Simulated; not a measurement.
# Band gap of Te2Mo (layers cut from the bulk crystal) from density functionals to GW, part 2 of 2

Wanted: a ladder of band gaps for Te2Mo (layers cut from the bulk crystal), from density functionals to G0W0.

Density functionals, hybrids and G0W0, plane waves, PAW. Known limits of the many-body steps: finite bands, screening cutoff and k mesh; no spin-orbit coupling in G0W0.

So far. Step 5 (HSE06 on the 6×6×1 mesh): Over mesh and listed points the gap is 1.026 eV, from k = Γ to k = (0.222, 0.222, 0.000). The least direct gap found is 1.518 eV, at k = (0.333, 0.333, 0.000). On the 6×6×1 mesh alone the same run gives 1.065 eV, so that mesh misses an edge of HSE06: 1.065 − 1.026 = +0.039 eV. HSE06 against PBEsol: 1.026 − 0.628 = +0.398 eV. Mesh, set of files and cutoff are the same, but the valence top lies at another k point, so this need not be the shift of one pair of states.

In doubt: masses and optical values from hybrid runs of this build are listed as unsure, which bears on the screening that GW takes from such a start.

## (7) G0W0@HSE06, 9×9×1 mesh, 616 empty bands, screening to 60 eV

This step: G0W0 on HSE06, plane waves, PAW.

The input, input.yaml:

```yaml
crystal:
  lattice:
    - [3.4374183584, 0.0, 0.0]
    - [-1.7187091792, 2.9768916218, 0.0]
    - [0.0, 0.0, 57.1]
  atoms:
    - { symbol: Te, position: [0.3333333333, 0.6666666667, 0.351464236] }
    - { symbol: Mo, position: [0.6666666667, 0.3333333333, 0.3832459711] }
    - { symbol: Te, position: [0.3333333333, 0.6666666667, 0.4150962084] }
    - { symbol: Te, position: [0.6666666667, 0.3333333333, 0.4682248637] }
    - { symbol: Mo, position: [0.3333333333, 0.6666666667, 0.5] }
    - { symbol: Te, position: [0.6666666667, 0.3333333333, 0.5317751363] }
    - { symbol: Te, position: [0.3333333333, 0.6666666667, 0.5849037916] }
    - { symbol: Mo, position: [0.6666666667, 0.3333333333, 0.6167540289] }
    - { symbol: Te, position: [0.3333333333, 0.6666666667, 0.648535764] }
  periodic: [true, true, false]
kpoints:
  mp_grid: { grid: [9, 9, 1] }
hamiltonian:
  xc: hse06
scf:
  occupations: { method: fixed }
gw:
  n_empty_bands: 616
  ecut_chi: 60
  qp_bands: [v2, c2]
  qp_kpoints: band_edges
  screening: { model: contour_deformation }
```

Command:

```console
$ dft run input.yaml --threads 32 --pin off --max-ram 129024MiB --backend cuda --events-out ev --progress --plain --runs-dir out --devices 1 --max-vram 157GiB  # rebuilt from the run's record
```

Numbers of over 12 decimals in the logs are rounded to 6 here.

The log of the run:

```text
GPUs: using 1 of 1 available (devices: 1).
[...]
Crystal: 9 atoms, lattice volume = 584.294 Å³
Basis set: ecut = 420 eV, 11351 PW (Γ)
Bands: 83, of which v1, the nominal top of the filled ones, is band 69 counted from 1 (68 counted from 0)
Symmetry: 12 space group operations
[...]
k-points: 12 of 81 (time reversal used)
[...]
1    69     -4.9201   -17.2547     0.8859   -16.6333  0.7801    -4.6564    -4.6555  root
     1    70     -1.8901   -12.8079    -3.6254   -16.7734  0.7545    -1.5469    -1.5501  root
     1    71     -1.8693   -12.8770    -3.6046   -16.8555  0.7632    -1.4922    -1.4954  root
[...]
11    68     -5.1946   -17.7908     0.4663   -17.6805  0.7461    -4.8403    -4.8386  root
    11    69     -5.0164   -18.1690     0.3742   -18.1924  0.7482    -4.6205    -4.6187  root
    11    70     -3.4992   -12.5028    -3.2599   -16.1376  0.7712    -3.1221    -3.1243  root
    11    71     -3.3390   -15.2321    -3.5738   -19.2817  0.7449    -2.8591    -2.8633  root
```

It took 2.4 min on 1 × NVIDIA GB200 with 32 threads of Arm Neoverse V2, shared host; peak memory 6.4 GiB; 7.9 min of CPU time.

This step gave:

```yaml
bands_summed: 685
plane_waves_in_the_screening_matrix: 613
g0w0_gap_over_the_corrected_points: 1.079 eV
k_of_the_valence_top: 0, 0, 0
k_of_the_conduction_bottom: 0.2222, 0.2222, 0
starting_gap_on_the_mesh: 1.028 eV
z_at_the_valence_top: 0.7629
z_at_the_conduction_bottom: 0.7612
least_direct_g0w0_gap_over_the_corrected_points: 1.494 eV
```

Over 10 of 12 irreducible mesh points the G0W0 gap is 1.079 eV, from k = Γ to k = (0.222, 0.222, 0.000). The HSE06 gap of this run on the mesh is 1.028 eV. The two states that bound the G0W0 gap lie that far apart at the start, so the correction of the gap is 1.079 − 1.028 = +0.051 eV. G0W0@HSE06 against G0W0@PBEsol with 1395 bands: 1.079 − 0.986 = +0.093 eV. The runs also differ in empty bands (1326 and 616) and screening cutoff (eV) (100.0 and 60), so how much of this comes from the start alone is not known.

## (8) Gap and time by level

Each gap is the least one over the points named; times are wall times on shared hosts, not benchmarks. A G0W0 time includes the run's own self-consistent start. Runs with listed points see these and the mesh alone, so an edge that moves elsewhere is missed. Rows marked * are further runs, not shown as steps, whose inputs differ from the G0W0 step on the same start in the columns given; solver thresholds can differ too.

```
       level   mesh       files, cutoff  bands summed, screening                            points  gap (eV)            valence top      conduction bottom  least direct gap (eV)     time
      PBEsol  6×6×1  soft_2 PAW, 420 eV                        -                     mesh and path     0.628  (0.083, 0.000, 0.000)  (0.222, 0.222, 0.000)                  1.093    1.9 s
  PBEsol+SOC  6×6×1  soft_2 PAW, 420 eV                        -            mesh and listed points     0.632                      Γ  (0.222, 0.222, 0.000)                  1.018    3.1 s
      r2SCAN  6×6×1  soft_2 PAW, 500 eV                        -            mesh and listed points     0.773                      Γ  (0.222, 0.222, 0.000)                  1.223    2.1 s
       HSE06  6×6×1  soft_2 PAW, 420 eV                        -            mesh and listed points     1.026                      Γ  (0.222, 0.222, 0.000)                  1.518     14 s
G0W0@PBEsol*  9×9×1  soft_2 PAW, 420 eV               610, 55 eV  11 of 12 irreducible mesh points     0.913                      Γ  (0.222, 0.222, 0.000)                  1.298     56 s
 G0W0@PBEsol  9×9×1  soft_2 PAW, 420 eV             1395, 100 eV  11 of 12 irreducible mesh points     0.986                      Γ  (0.222, 0.222, 0.000)                  1.345  3.3 min
  G0W0@HSE06  9×9×1  soft_2 PAW, 420 eV               685, 60 eV  10 of 12 irreducible mesh points     1.079                      Γ  (0.222, 0.222, 0.000)                  1.494  2.4 min
```

## (9) Results

```
PBEsol, over mesh and path                                             : 0.628 eV
PBEsol+SOC, over mesh and listed points                                : 0.632 eV
r2SCAN, over mesh and listed points                                    : 0.773 eV
HSE06, over mesh and listed points                                     : 1.026 eV
G0W0@PBEsol (1395 bands, 9×9×1), over 11 of 12 irreducible mesh points : 0.986 eV
G0W0@HSE06, over 10 of 12 irreducible mesh points                      : 1.079 eV
known limits                                                           : finite bands, screening cutoff and k mesh; no spin-orbit coupling in G0W0
```

What this shows: The rows run from 0.628 eV (PBEsol) to 1.079 eV (G0W0@HSE06). They differ in mesh, plane-wave cutoff, bands and screening cutoff of G0W0 and the points over which the gap was sought as well as in level, so only pairs that share these are like for like. G0W0@PBEsol (1395 bands, 9×9×1) moves the gap of its own start on the mesh by 0.986 − 0.643 = +0.343 eV, between the same two levels. Over mesh and path, PBEsol puts the valence top at k = (0.083, 0.000, 0.000), where no G0W0 correction was computed. The G0W0 gap over the whole zone is therefore not known from this run; at its settings it can only be equal to or under the 0.986 eV found, and no correction is carried over from another point. For the start itself the gap is 0.628 eV over mesh and path and 0.643 eV on the mesh of the G0W0 run, in runs that differ in mesh (6×6×1 and 9×9×1). G0W0@HSE06 moves the gap of its own start on the mesh by 1.079 − 1.028 = +0.051 eV, between the same two levels. Both edges that HSE06 shows over mesh and listed points lie at k points of the 9×9×1 mesh. Levels at other points were not corrected, so a lower G0W0 gap elsewhere in the zone is not ruled out. What spin-orbit coupling does to the G0W0 levels was not computed, so no sum with the G0W0 gap is formed. For G0W0@PBEsol: from 610 bands and 55 eV to 1395 bands and 100 eV the gap moves by 0.986 − 0.913 = +0.073 eV; bands and screening cutoff rise together, so their parts are not told apart. Two runs can't test a law of convergence, so the limit is not known. The other G0W0 rows are shown at one basis each (685 bands), so their distance from the limit is not known here. For the further run with 610 bands on the 9×9×1 mesh, the program warns: eigensolver not converged. The G0W0 runs are scalar-relativistic. No pair of G0W0 runs that differ in the mesh alone is shown (9×9×1 is a supercell whose nearest images lie 31 Å apart), so the error from the mesh is not known here. G0W0 is shown with one set of atomic data (soft_2 PAW), so the error from the files is not known here.

[Paths, hosts, dates, memory and timing lines, banners, echoed tables and standing remarks are left out of the program output.]

[Logs are printed without paths, hosts, clocks, repeated set-up lines and the standing remarks that a program may print on its own settings, such as how far it seeks lower states.]

[Runs of the session that timed out or met a known fault of the program may be left out.]

[Cells called generated may have been cut or substituted from an entry of the Crystallography Open Database or the Materials Project.]

[Hosts, paths, dates, database ids (printed as entryN), source tags and the programs' standing remarks are cut or masked in the printed files.]
